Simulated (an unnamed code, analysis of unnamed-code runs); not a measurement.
**Al_H in AlH3 (R-3c), charge +2**

Wanted: the geometry of Al_H at charge +2 in AlH3 (R-3c), and the states that it brings. We take a cell of 64 host atoms with 1 H taken out and 1 Al put in.

Program: the unnamed code. Level of theory: plane-wave PAW DFT, r2SCAN; relaxation and single points of a defect supercell at fixed charge in a uniform background. Results are calculated unless marked as measured.

## Step 1: The structure

The cell holds 64 atoms: 17 Al and 47 H. Its edges and angles: a = 9.361 Å, b = 9.361 Å, c = 9.361 Å, α = 56.5°, β = 56.5°, γ = 56.5°. It derives from AlH3 (space group R-3c). Nearest the centre at fractional (0.375, 0.561, 0.689): Al28 at 0.00 Å, Al25 at 1.71 Å, Al58 at 1.71 Å, H13 at 2.41 Å, H29 at 2.41 Å, H23 at 2.41 Å, H31 at 2.41 Å, H32 at 2.42 Å. The cell carries charge +2.

Structure file:

```xyz
64
Lattice="4.4308 2.5581 7.8394 -4.4308 2.5581 7.8394 0.0000 -5.1162 7.8394" Properties=species:S:1:pos:R:3 pbc="T T T"
Al    0.0000    0.0000    5.8795
Al    0.0000    0.0000    0.0000
H    -0.8253    1.1287    4.8996
H     1.3901    0.1504    4.8996
H     0.5648    1.2791    6.8595
H    -1.3901   -0.1504    6.8595
H     0.8253   -1.1287    6.8595
H    -0.5648   -1.2791    4.8996
Al    0.0000   -2.5581    9.7992
Al    0.0000   -2.5581    3.9197
H    -0.8253   -1.4295    8.8193
H     1.3901   -2.4077    8.8193
H     0.5648   -1.2791   10.7792
H    -1.3901   -2.7085   10.7792
H     0.8253   -3.6868   10.7792
H    -0.5648   -3.8372    8.8193
Al   -2.2154    1.2791    9.7992
Al   -2.2154    1.2791    3.9197
H    -3.0407    2.4077    8.8193
H    -0.8253    1.4295    8.8193
H    -1.6506    2.5581   10.7792
H    -3.6055    1.1287   10.7792
H    -1.3901    0.1504   10.7792
H    -2.7802    0.0000    8.8193
Al   -2.2154   -1.2791   13.7189
Al   -2.2154   -1.2791    7.8394
H    -3.0407   -0.1504   12.7390
Al   -0.8253   -1.1287   12.7390
H    -1.6506    0.0000   14.6989
H    -3.6055   -1.4295   14.6989
H    -1.3901   -2.4077   14.6989
H    -2.7802   -2.5581   12.7390
Al    2.2154    1.2791    9.7992
Al    2.2154    1.2791    3.9197
H     1.3901    2.4077    8.8193
H     3.6055    1.4295    8.8193
H     2.7802    2.5581   10.7792
H     0.8253    1.1287   10.7792
H     3.0407    0.1504   10.7792
H     1.6506    0.0000    8.8193
Al    2.2154   -1.2791   13.7189
Al    2.2154   -1.2791    7.8394
H     1.3901   -0.1504   12.7390
H     3.6055   -1.1287   12.7390
H     2.7802    0.0000   14.6989
H     0.8253   -1.4295   14.6989
H     3.0407   -2.4077   14.6989
H     1.6506   -2.5581   12.7390
Al    0.0000    2.5581   13.7189
Al    0.0000    2.5581    7.8394
H    -0.8253    3.6868   12.7390
H     1.3901    2.7085   12.7390
H     0.5648    3.8372   14.6989
H    -1.3901    2.4077   14.6989
H     0.8253    1.4295   14.6989
H    -0.5648    1.2791   12.7390
Al    0.0000    0.0000   17.6386
Al    0.0000    0.0000   11.7591
H    -0.8253    1.1287   16.6587
H     1.3901    0.1504   16.6587
H     0.5648    1.2791   18.6186
H    -1.3901   -0.1504   18.6186
H     0.8253   -1.1287   18.6186
H    -0.5648   -1.2791   16.6587
```

Known beforehand: the electronic dielectric constant, (5.03, 5.03, 5.22), and the static one, (11.55, 11.55, 14.49), computed on the host (DFPT, PBEsol, on the LDA cell), and a cell off the functional's own equilibrium shifts the ionic part.

The cell's shortest repeat is 8.9 Å.

## Step 2: Geometry, r2SCAN

Random displacements of about 0.05 Å break the site symmetry at the start, so that the relaxation can reach a distorted minimum if there is one. Forces are taken at the zone centre alone. The cell holds 2 electrons fewer than the neutral one, with a uniform background that keeps it neutral on the whole.

qp2.relax_smeared/input.yaml reads:

```yaml
crystal:
  lattice:
    - [2.21539426, 1.27905849, 3.91969988]
    - [-2.21539426, 1.27905849, 3.91969988]
    - [0.0, -2.55811693, 3.9196999]
  atoms:
    - { symbol: Al, position: [0.5, 0.5, 0.5] }
    - { symbol: Al, position: [0.0, 0.0, 0.0] }
    - { symbol: H, position: [0.3774695, 0.75, 0.1225305] }
    - { symbol: H, position: [0.75, 0.1225305, 0.3774695] }
    - { symbol: H, position: [0.8774695, 0.6225305, 0.25] }
    - { symbol: H, position: [0.25, 0.8774695, 0.6225305] }
    - { symbol: H, position: [0.6225305, 0.25, 0.8774695] }
    - { symbol: H, position: [0.1225305, 0.3774695, 0.75] }
  supercell: [2, 2, 2]
  defects: [{ substitution: { at: 27, symbol: Al } }]
total_charge: 2
basis:
  ecutwfc: 500
  xc_grid: 2
hamiltonian:
  xc: r2scan
  pseudopotentials: { kind: paw, paw: { folder: soft_1 } }
kpoints:
  mp_grid: { grid: [1, 1, 1] }
scf:
  occupations: { method: fermi_dirac, width: 0.01 }
  max_iter: 80
output:
  forces: true
  charged_corrections:
    epsilon: [5.03, 5.03, 5.22]
    static_epsilon: [11.55, 11.55, 14.49]
relax:
  f_tol: 0.01
  max_steps: 80
  random_displacement: { amplitude: 0.05, seed: 1646 }
checkpoint:
  write: "../qp2.relax_smeared.run"
  compress: false
  write_wavefunctions: true
  write_every: 100000
```

Run with:

```bash
> dft run input.yaml --threads 4 --pin off --max-ram 7536MiB --backend cpu --events-out ev --progress --plain --runs-dir out
```

Numbers of over 12 decimals in the logs are rounded to 6 here.

Output:

```text
[... repeated set-up lines and file paths are left out, and long positions are rounded to six places ...]
Engine: dft, aarch64-unknown-linux-gnu
Pseudopotentials: kind: paw
Pseudopotential: Al, paw, valence charge 3, recommended cutoff 500 eV (meta_gga), soft_1/Al.paw
Pseudopotential: H, paw, valence charge 1, recommended cutoff 500 eV (meta_gga), soft_1/H.paw
Functional definition: r2SCAN
  parameter k0 = 0.174
  parameter k1 = 0.065
  parameter a1 = 4.9479
  exchange = r2scan_x(k0 = k0, k1 = k1, a1 = a1)
  correlation = r2scan_c
Crystal: 64 atoms, lattice volume = 533.133 Å³
Basis set: ecut = 500 eV, 13517 PW (Γ), exchange–correlation on 144×144×144 points (8 copies of the dense FFT grid, shifted against one another)
Bands: 112, of which v1, the nominal top of the filled ones, is band 48 counted from 1 (47 counted from 0)
Symmetry: 1 space group operations
k-points: 1
Non-local potential: Al, projectors of the file, l = 0: 2, l = 1: 2, l = 2: 1
Non-local potential: H, projectors of the file, l = 0: 2, l = 1: 1
PAW form: soft (Blöchl's): semilocal exchange-correlation on the pseudo side does not see the compensation charge
PAW frozen core: Al, regenerated for the run's functional (the file was generated under x = pbe(κ = 0.804, μ = 0.219515), c = pbe(β = 0.066725))
PAW one-centre angular grid: Al, 302 points (default); XC on 160 Gauss nodes
PAW one-centre angular grid: H, 302 points (default); XC on 160 Gauss nodes
Initial density: superposition of atomic densities (chi_scale 0.1, normalization cell, long waves kept (reshape's long-wave potential 0.09 eV rms))
Initial wavefunctions: pseudopotential atomic-orbital guess
Functional: x = r2scan, c = r2scan; τ floored in thin density (d = 2e-4 eV/Å³)
SCF iter   1: F=—  HF=-9932.893251 eV  |F-HF|=—  |Δ(HF+E_count)|=         —  Δρ=9.21e-2  dr2=3.45e1  dr2_τ=3.30e-1  ethr=3.10e-3  ⟨swp⟩=6.0  Hψ=564  notcnv=0  defer=45
preconditioner: auto → Resta (q_TF=auto, 2.050 Å⁻¹)  ε∞=2.6  [insulator: Δε(μ)=1.712 eV  Ē_g=12.378 eV  σ=0.010 eV  W_gap=1.00  n_scr=70 (ndim 8)  ℏωp=15.8 eV  f_vac=0.000  D(μ)=0.00/eV (n_scr^D=0)  ε∞_Penn≈2.6]
SCF iter   2: F=—  HF=-9929.217026 eV  |F-HF|=—  |Δ(HF+E_count)|=    3.68e0  Δρ=4.71e-2  dr2=9.47e0  dr2_τ=1.88e-1  ethr=3.10e-3  ⟨swp⟩=3.0  Hψ=181  notcnv=0  defer=60
SCF iter   3: F=—  HF=-9928.280063 eV  |F-HF|=—  |Δ(HF+E_count)|=   9.37e-1  Δρ=4.21e-3  dr2=1.06e-1  dr2_τ=4.67e-3  ethr=3.10e-3  ⟨swp⟩=2.0  Hψ=101  notcnv=0  defer=60
SCF iter   4: F=—  HF=-9928.305002 eV  |F-HF|=—  |Δ(HF+E_count)|=   2.49e-2  Δρ=1.84e-3  dr2=1.02e-2  dr2_τ=9.25e-4  ethr=1.10e-4  ⟨swp⟩=3.0  Hψ=88  notcnv=0  defer=60
SCF iter   5: F=—  HF=-9928.313600 eV  |F-HF|=—  |Δ(HF+E_count)|=   8.60e-3  Δρ=2.55e-4  dr2=4.32e-4  dr2_τ=1.22e-5  ethr=1.07e-5  ⟨swp⟩=2.0  Hψ=101  notcnv=0  defer=60
SCF iter   6: F=—  HF=-9928.313867 eV  |F-HF|=—  |Δ(HF+E_count)|=   2.67e-4  Δρ=4.86e-5  dr2=2.70e-5  dr2_τ=2.94e-7  ethr=4.50e-7  ⟨swp⟩=2.0  Hψ=160  notcnv=0  defer=60
SCF iter   7: F=—  HF=-9928.313870 eV  |F-HF|=—  |Δ(HF+E_count)|=   2.42e-6  Δρ=1.96e-5  dr2=4.11e-6  dr2_τ=4.70e-8  ethr=2.60e-9  ⟨swp⟩=4.0  Hψ=260  notcnv=0
SCF iter   8: F=-9928.313870 eV  HF=-9928.313870 eV  |F-HF|=9.12e-9  |Δ(HF+E_count)|=   6.94e-8  Δρ=4.77e-6  dr2=1.69e-7  dr2_τ=2.65e-9  ethr=2.60e-9  ⟨swp⟩=3.0  Hψ=212  notcnv=0
SCF 1 converged in 8 iterations: F = -9928.313870 eV  dr2 = 1.69e-7
  greatest PAW one-centre occupation: 0.768 electrons in one spin orbital (limit 2), on the Al atom at site 27 (counted from 0), in its partial waves of l = 0
relax step   1: F+E_penalty+E_count = -9928.31386975 eV  Δ(F+E_penalty+E_count) = +0.000e0 eV  max|allowed force component| = 1.777e1 eV/Å  Δτ_max = 0.0000 Å  (8 SCF iters, dr2 threshold 2.50e-6 eV, accepted)
[... the SCF cycles and remarks between the steps are left out from here to the last step ...]
relax step   2: F+E_penalty+E_count = -9936.72225980 eV  Δ(F+E_penalty+E_count) = -8.408e0 eV  max|allowed force component| = 9.018e0 eV/Å  Δτ_max = 0.1974 Å  (5 SCF iters, dr2 threshold 1.00e-4 eV, accepted)
relax step   3: F+E_penalty+E_count = -9940.62533019 eV  Δ(F+E_penalty+E_count) = -3.903e0 eV  max|allowed force component| = 5.325e0 eV/Å  Δτ_max = 0.1948 Å  (5 SCF iters, dr2 threshold 1.00e-4 eV, accepted)
relax step   4: F+E_penalty+E_count = -9942.24112676 eV  Δ(F+E_penalty+E_count) = -1.616e0 eV  max|allowed force component| = 3.968e0 eV/Å  Δτ_max = 0.1949 Å  (5 SCF iters, dr2 threshold 1.00e-4 eV, accepted)
relax step   5: F+E_penalty+E_count = -9943.32290924 eV  Δ(F+E_penalty+E_count) = -1.082e0 eV  max|allowed force component| = 2.844e0 eV/Å  Δτ_max = 0.1950 Å  (5 SCF iters, dr2 threshold 1.00e-4 eV, accepted)
relax step   6: F+E_penalty+E_count = -9944.08576667 eV  Δ(F+E_penalty+E_count) = -7.629e-1 eV  max|allowed force component| = 1.642e0 eV/Å  Δτ_max = 0.1983 Å  (5 SCF iters, dr2 threshold 1.00e-4 eV, accepted)
relax step   7: F+E_penalty+E_count = -9944.62997035 eV  Δ(F+E_penalty+E_count) = -5.442e-1 eV  max|allowed force component| = 8.803e-1 eV/Å  Δτ_max = 0.2000 Å  (5 SCF iters, dr2 threshold 1.00e-4 eV, accepted)
relax step   8: F+E_penalty+E_count = -9944.97107077 eV  Δ(F+E_penalty+E_count) = -3.411e-1 eV  max|allowed force component| = 4.865e-1 eV/Å  Δτ_max = 0.1948 Å  (5 SCF iters, dr2 threshold 1.00e-4 eV, accepted)
relax step   9: F+E_penalty+E_count = -9945.15983467 eV  Δ(F+E_penalty+E_count) = -1.888e-1 eV  max|allowed force component| = 3.388e-1 eV/Å  Δτ_max = 0.2000 Å  (5 SCF iters, dr2 threshold 6.80e-5 eV, accepted)
relax step  10: F+E_penalty+E_count = -9945.19058347 eV  Δ(F+E_penalty+E_count) = -3.075e-2 eV  max|allowed force component| = 2.063e-1 eV/Å  Δτ_max = 0.1699 Å  (5 SCF iters, dr2 threshold 3.51e-5 eV, accepted)
relax step  11: F+E_penalty+E_count = -9945.21474759 eV  Δ(F+E_penalty+E_count) = -2.416e-2 eV  max|allowed force component| = 7.305e-2 eV/Å  Δτ_max = 0.0736 Å  (4 SCF iters, dr2 threshold 1.58e-5 eV, accepted)
relax step  12: F+E_penalty+E_count = -9945.21607893 eV  Δ(F+E_penalty+E_count) = -1.331e-3 eV  max|allowed force component| = 9.280e-2 eV/Å  Δτ_max = 0.0258 Å  (5 SCF iters, dr2 threshold 6.69e-7 eV, accepted)
relax step  13: F+E_penalty+E_count = -9945.21849863 eV  Δ(F+E_penalty+E_count) = -2.420e-3 eV  max|allowed force component| = 2.090e-2 eV/Å  Δτ_max = 0.0197 Å  (5 SCF iters, dr2 threshold 1.08e-6 eV, accepted)
SCF iter   1: F=—  HF=-9945.218933 eV  |F-HF|=—  |Δ(HF+E_count)|=         —  Δρ=4.81e-4  dr2=8.99e-4  dr2_τ=3.64e-5  ethr=1.11e-5  ⟨swp⟩=4.0  Hψ=238  notcnv=0  defer=57
SCF iter   2: F=—  HF=-9945.218821 eV  |F-HF|=—  |Δ(HF+E_count)|=   1.11e-4  Δρ=2.57e-4  dr2=2.41e-4  dr2_τ=3.27e-6  ethr=9.36e-7  ⟨swp⟩=1.0  Hψ=129  notcnv=0  defer=57
SCF iter   3: F=—  HF=-9945.218801 eV  |F-HF|=—  |Δ(HF+E_count)|=   1.98e-5  Δρ=1.38e-5  dr2=1.01e-6  dr2_τ=2.27e-8  ethr=2.52e-7  ⟨swp⟩=2.0  Hψ=103  notcnv=0  defer=57
SCF iter   4: F=—  HF=-9945.218898 eV  |F-HF|=—  |Δ(HF+E_count)|=   9.64e-5  Δρ=4.01e-6  dr2=7.15e-8  dr2_τ=1.55e-9  ethr=1.04e-10  ⟨swp⟩=4.0  Hψ=260  notcnv=0
SCF iter   5: F=-9945.218898 eV  HF=-9945.218898 eV  |F-HF|=1.68e-9  |Δ(HF+E_count)|=   8.57e-8  Δρ=6.67e-7  dr2=1.81e-9  dr2_τ=5.68e-11  ethr=7.45e-11  ⟨swp⟩=1.0  Hψ=219  notcnv=0
SCF 14 converged in 5 iterations: F = -9945.218898 eV  dr2 = 1.81e-9
relax step  14: F+E_penalty+E_count = -9945.21889792 eV  Δ(F+E_penalty+E_count) = -3.993e-4 eV  max|allowed force component| = 7.401e-3 eV/Å  Δτ_max = 0.0056 Å  (5 SCF iters, accepted)
NSCF: frozen V_eff on 1 k-points
the band table was solved once a step of the walk had ended and its energy, with any forces and stress, was formed, with the checks that follow a solve (701 applications of the Hamiltonian). They found nothing against the state; [...]
iter 1 solved again at ethr=1.90e-12 eV; its pass at ethr=3.10e-3 eV (dr2=1.82e-9 eV) is discarded
SCF iter   1: F=—  HF=-9945.218898 eV  |F-HF|=—  |Δ(HF+E_count)|=         —  Δρ=6.67e-7  dr2=1.82e-9  dr2_τ=5.68e-11  ethr=1.90e-12  ⟨swp⟩=1.0  Hψ=312  notcnv=0
SCF iter   2: F=-9945.218898 eV  HF=-9945.218898 eV  |F-HF|=7.88e-10  |Δ(HF+E_count)|=   1.27e-9  Δρ=3.87e-7  dr2=5.58e-10  dr2_τ=1.62e-11  ethr=1.89e-12  ⟨swp⟩=2.0  Hψ=164  notcnv=0
SCF 15 converged in 2 iterations: F = -9945.218898 eV  dr2 = 5.58e-10
NSCF: frozen V_eff on 1 k-points
the band table was solved once a step of the walk had ended and its energy, with any forces and stress, was formed, with the checks that follow a solve (447 applications of the Hamiltonian). They found nothing against the state; [...]
SCF converged after 2 iterations
Free energy (F): -9945.218898 eV
Harris-Foulkes:  -9945.218898 eV  (|F-HF|=7.88e-10)
Internal energy: -9945.218898 eV  (E = F + TS)
E sigma→0 (E₀):  -9945.218898 eV
Fermi energy:    3.201507 eV
--- Per-component energies (eV) ---
  E_band       = -197.070733
  E_kinetic    = 1054.870078
  E_local      = -635.296246  (includes V_loc(G=0)·N_el)
  E_nonlocal   = 170.815892
  E_hartree    = 189.020870
  E_xc         = -1018.578285
  E_vxc        = -1117.974543  (∫ρ·V_xc dr)
  E_paw        = -8100.037889  (= ΣΔE_a)
  E_vpaw       = -92.883126  (= ΣTr[D̂ρ^β])
  E_aug_tail   = -0.004217  (compensation charges beyond the density's cutoff)
  E_vtau       = 45.359686  (kinetic-family band-sum trace: ∫τ·v_τ [+ j·A + Jᵃ·Aᵃ] dr)
  E_ewald      = -1604.987263
  E_core_change = -1.021837  (= ΣΔE_core)
  E_smearing   = -0.000000  (= −TS)
  E_closure    = 0.000000  (closes the sum)
  E_deformation_potential = 21.339838  (in the stress; not in F)
  Σ components = -9945.218898   (vs F -9945.218898, Δ=0.00e0)
--- Forces (eV/Å), atoms counted from 1 ---
  atom   1  Al    -0.00086025     0.00416232     0.00110405
  atom   2  Al     0.00025023    -0.00105215     0.00120012
  [... 10 atoms left out ...]
  atom  13  H      0.00061079     0.00364533    -0.00032472
  [... 9 atoms left out ...]
  atom  23  H     -0.00230304     0.00233495    -0.00161281
  [... 1 atom left out ...]
  atom  25  Al    -0.00229383     0.00032615     0.00010269
  [... 1 atom left out ...]
  atom  27  H      0.00104131     0.00019557    -0.00074582
  atom  28  Al    -0.00172632    -0.00319093    -0.00185189
  atom  29  H      0.00149577    -0.00020708    -0.00102234
  [... 1 atom left out ...]
  atom  31  H     -0.00050527     0.00108617    -0.00248733
  atom  32  H      0.00177207     0.00184208    -0.00066794
  [... 10 atoms left out ...]
  atom  43  H     -0.00080552     0.00039227    -0.00097746
  [... 14 atoms left out ...]
  atom  58  Al     0.00048107    -0.00088384     0.00018681
  [... 6 atoms left out ...]
  max |Σ_I F_I| component: 1.65e-4 eV/Å
--- Charged-cell corrections in eV (Makov–Payne, q = +2.000 e, ε = [11.550, 11.550, 14.490]) ---
  F (periodic)     = -9945.218898  (uncorrected; the corrections below are reported, never added to it)
  E_corr1          = +0.823383  (monopole, q²α_M/2ε̄L, of the cell on which ε is isotropic)
  F Makov-Payne    = -9944.395514  (F + E_corr1; no measured alignment; for a localised charge, not one spread in a band: unchecked)
  no potential alignment in this run, which stands beside a crystal: run the host's input off dft write-host-input, and read the two finished runs by dft place-levels (neither reads a slab, a wire or a sheet, whose cell leaves a vacuum)
--- Band table (eV) ---
  k-point 0: bands = ["-8.0045", "-6.4090", "-5.6794", "-5.5712", [... 104 left out ...] "12.9373", "13.4408", "13.4768", "13.5689"]
--- Relaxed structure (14 steps of the walk, 14 accepted, 0 SCFs on fresh bases) ---
  F+E_penalty+E_count = -9945.21889792 eV   max|allowed force component| = 7.401e-3 eV/Å
  atoms:
    - { symbol: Al, position: [0.253710, 0.244571, 0.263298] }
    - { symbol: Al, position: [0.000900, -0.003295, -0.001044] }
    [... 10 atoms left out ...]
    - { symbol: H, position: [0.433021, 0.307676, 0.638160] }
    [... 9 atoms left out ...]
    - { symbol: H, position: [0.305826, 0.629761, 0.444652] }
    [... 1 atom left out ...]
    - { symbol: Al, position: [0.256057, 0.743931, 0.747251] }
    [... 1 atom left out ...]
    - { symbol: H, position: [0.194945, 0.870635, 0.557454] }
    - { symbol: Al, position: [0.346585, 0.378373, 0.827974] }
    - { symbol: H, position: [0.450562, 0.798900, 0.618765] }
    [... 1 atom left out ...]
    - { symbol: H, position: [0.303310, 0.625538, 0.946479] }
    - { symbol: H, position: [0.053394, 0.689783, 0.880660] }
    [... 10 atoms left out ...]
    - { symbol: H, position: [0.691677, 0.381381, 0.554593] }
    [... 14 atoms left out ...]
    - { symbol: Al, position: [0.505741, 0.525048, 0.480878] }
    [... 6 atoms left out ...]
```

It took 55 s on 4 threads of Arm Neoverse V1, shared host; peak memory 0.79 GiB.

Relaxation path:

```csv
step,energy less that of the first step (eV),largest force component (eV/Å)
1,0.0000,17.7652
2,-8.4084,9.0179
3,-12.3115,5.3251
4,-13.9273,3.9676
5,-15.0090,2.8445
6,-15.7719,1.6421
7,-16.3161,0.8803
8,-16.6572,0.4865
9,-16.8460,0.3388
10,-16.8767,0.2063
11,-16.9009,0.0731
12,-16.9022,0.0928
13,-16.9046,0.0209
14,-16.9050,0.0074
```

The atoms that moved most (Å, from the sites as typed, ahead of the random displacement, the mean shift of all atoms taken out):

```csv
atom,dx,dy,dz,length
Al28,0.689,-1.248,-0.564,1.534
Al9,0.034,0.030,-0.260,0.264
Al18,-0.221,-0.081,-0.017,0.236
Al58,-0.081,0.181,0.092,0.219
H56,-0.175,0.088,0.078,0.211
H15,-0.120,0.089,0.142,0.206
H63,-0.144,-0.074,-0.038,0.166
Al41,0.042,0.132,0.091,0.166
```

The largest force component ends at 0.0074 eV/Å, within the tolerance of 0.01 eV/Å. The energy fell by 16.91 eV, counted from the randomly displaced start.

Neighbours of Al28 at the end:

```csv
atom,distance (Å)
H3,1.754
H48,1.757
H14,1.808
H13,1.836
H15,1.942
Al58,2.579
Al9,2.646
H32,2.745
Al25,2.766
Al18,2.803
```

(Continued in part 2 of 2.)

[Logs are printed without paths, hosts, clocks, repeated set-up lines and the standing remarks that a program may print on its own settings, such as how far it seeks lower states.]

[Hosts, paths, dates, database ids (printed as entryN), source tags and the programs' standing remarks are cut or masked in the printed files.]

[A defect's name tells the site on which it was built; relaxed atoms can leave that site.]

[For some hosts the program warned that the k-mesh of the response run may be too coarse for force constants and the static dielectric constant; such warnings are not shown here.]
